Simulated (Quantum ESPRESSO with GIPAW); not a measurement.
# From a shielding tensor to span, skew and asymmetry: 19F in BaZnCO3F2

A GIPAW calculation (PBEsol, plane-wave PAW, Quantum ESPRESSO with GIPAW in a patched development version; no macroscopic shape term) gives this shielding tensor, in ppm and Cartesian axes, for one F site of BaZnCO3F2 (atom 5; bound to ZnBa3; site symmetry 3):

```
    232.26       -3.66        0.00
      3.66      232.26        0.00
      0.00        0.00      220.76
```

The cell is the P6_3/m form of a database entry, atoms relaxed, static and at 0 K, with no spin-orbit coupling beside its heavy atoms.

Reference lines, from the same functional and files: 19F: δ = (90.6 − σ) / 1.258, zero at CFCl3, fitted to 14 measured values, from BaF2, BaLiF3, CdF2, InF3, K3YF6, KF, LiF, MgF2 and NaF and others, with a scatter of 7.1 ppm r.m.s. (CaF2 and ScF3 fall off this line, as semilocal functionals put their cations' empty d or f shells too low, and are left out), on σ without the shape term. Kinds of site that fitted badly were split off after the misses were seen, so the scatter is that of the points kept.

**Task.** Find the isotropic shielding, the principal values, span and skew, and the reduced anisotropy and asymmetry, and turn them into shifts.

1. The isotropic value is a third of the trace: (232.26 + 232.26 + 220.76) / 3 = 228.4 ppm.

2. Line positions depend to first order on the symmetric part alone, (σ + σᵀ)/2. The antisymmetric part, at most 3.7 ppm here, drops out. Less the isotropic value, the symmetric part is

```
      3.83        0.00        0.00
      0.00        3.83        0.00
      0.00        0.00       -7.67
```

3. For this traceless matrix D, let p = tr(D²)/6 = 14.69 and q = det(D)/2 = -56.33. With φ = arccos(q / p^(3/2)) / 3 = 60.00°, the eigenvalues are 2√p cos(φ + 120°·m): 3.8, 3.8 and -7.7. So σ11 = 220.8, σ22 = 232.3 and σ33 = 232.3 ppm.

4. Span Ω = σ33 − σ11 = 11.5 ppm. Skew κ = 3(σ_iso − σ22)/Ω = -1.00.

5. In the Haeberlen order, zz is the value farthest from σ_iso (220.8), yy the nearest (232.3). The reduced anisotropy is σ_zz − σ_iso = -7.7 ppm and η = (σ_yy − σ_xx)/(σ_zz − σ_iso) = 0.00. η = 0 and κ = ±1 follow from the axis through the site.

6. On the shift scale δ = (90.6 − σ) / 1.258: δ_iso = -109.6 ppm, δ11 = -103.5, δ22 = -112.7, δ33 = -112.7 ppm. From the shielding alone, a static powder pattern of a rigid site has its edges at δ11 and δ33 and its peak at δ22; dipolar couplings among these abundant spins would blur it. The line's scatter, 7.1 ppm, is the least error to expect on δ_iso. The slope was fitted to isotropic values, so its use on principal values is an assumption.

Wall times in the study that this comes from, which may hold more runs than are used here (PBEsol, BaZnCO3F2, 16 atoms, k-mesh 4×4×2, cutoff 55 Ry), all on 4 MPI ranks of Arm Neoverse V1, shared host:

| program | run | wall time |
| --- | --- | --- |
| Quantum ESPRESSO's pw.x | SCF | 1.9 min |
| Quantum ESPRESSO's gipaw.x | NMR shieldings | 22 min |

Each time is that of one step. Some steps read the files of earlier runs, which need not all be listed here.

[Banner, clock, file and message-heading lines were taken out of the pw.x and gipaw.x logs.]

[Logs are printed without paths, hosts, clocks, repeated set-up lines and the standing remarks that a program may print on its own settings, such as how far it seeks lower states.]

[Hosts, paths, dates, database ids (printed as entryN), source tags and the programs' standing remarks are cut or masked in the printed files.]

[This study's Quantum ESPRESSO runs used a patched development version (8.0dev).]
